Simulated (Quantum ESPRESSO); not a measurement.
Entries from a set of simulations; values are calculated unless marked as measured.

```json
{"subject": "H4IN (P4/nmm): modes at Γ and the response to a field", "lattice_ang": [[5.9054, 0.0, 0.0], [0.0, 5.9054, 0.0], [0.0, 0.0, 4.246]], "atoms": [["H", 0.3547, 0.5, 0.1423], ["H", 0.6453, 0.5, 0.1423], ["H", 0.8547, 0.0, 0.8577], ["H", 0.1453, 0.0, 0.8577], ["H", 0.5, 0.3547, 0.8577], ["H", 0.5, 0.6453, 0.8577], ["H", 0.0, 0.8547, 0.1423], ["H", 0.0, 0.1453, 0.1423], ["I", 0.0, 0.5, 0.4647], ["I", 0.5, 0.0, 0.5353], ["N", 0.5, 0.5, 0.0], ["N", 0.0, 0.0, 0.0]], "method": "DFT LDA, scalar-relativistic, plane waves, PseudoDojo norm-conserving pseudopotentials", "program": "Quantum ESPRESSO 7.5", "settings_of_one_run": "cutoff 84 Ry, 4×4×4 k-mesh, fixed occupations, response threshold 1.00e-18, field response on, q point (0, 0, 0)", "notes": "The field response is not converged in its k mesh. ε∞, the Born charges and what follows from them are probably not converged in the k mesh. Left out of this account: PBE with PseudoDojo NC, since its response did not finish; PBEsol with PseudoDojo NC, since it is gradient-corrected and no frozen-mode check or second program bears its response out. What is said of the levels holds for those shown. These are harmonic frequencies at zero temperature: anharmonic shifts and linewidths and thermal expansion are left out. Spin-orbit coupling is left out, which can matter for the heavy elements here. The structure comes from a database and need not be the phase that is stable at ambient conditions.", "results": {"space_group_after_relaxation": "P4/nmm", "volume_per_atom": "12.3 Å³", "gap_on_the_k_mesh": "3.78 eV", "highest_optical_zone_centre_mode_no_lo_to_term": "3061 cm⁻¹", "lowest_optical_zone_centre_mode": "57.5 cm⁻¹", "highest_mode_moved_by_the_lo_to_term_probably_not_converged_in_the_k_mesh": "3121 cm⁻¹", "mean_high_frequency_dielectric_constant_probably_not_converged_in_the_k_mesh": "3.70", "largest_born_charge_in_size_third_of_the_trace_probably_not_converged_in_the_k_mesh": "1.27 e", "mean_static_dielectric_constant_probably_not_converged_in_the_k_mesh": "6.31", "imaginary_optical_modes_at_the_zone_centre_no_q_mesh_in_this_session": "none"}}
```

Measured cost of this study's runs, whether or not they are used above (LDA, H4IN, 12 atoms, k-mesh 4×4×4), on shared hosts:

| program | run | cutoff | hardware | runs | wall time |
| --- | --- | --- | --- | --- | --- |
| Quantum ESPRESSO's pw.x | SCF | 84 Ry | 8 MPI ranks of Arm Neoverse V2 | 2 | 12 to 20 s each |
| Quantum ESPRESSO's pw.x | cell relaxation | 101 Ry | 8 MPI ranks of Arm Neoverse V2 | 1 | 6.1 min |
| Quantum ESPRESSO's ph.x | phonons by linear response | 84 Ry | 8 MPI ranks of Arm Neoverse V2 | 1 | 16 min |
| Quantum ESPRESSO's dynmat.x | zone-centre modes, IR and Raman | 84 Ry | 1 thread of Arm Neoverse V2 | 4 | 0.49 s each |

Each time is that of one step. Some steps read the files of earlier runs, which need not all be listed here.

[Host names and launcher messages were left out of these logs when they were recorded.]

[Logs are printed without paths, hosts, clocks, repeated set-up lines and the standing remarks that a program may print on its own settings, such as how far it seeks lower states.]

[Hosts, paths, dates, database ids (printed as entryN), source tags and the programs' standing remarks are cut or masked in the printed files.]
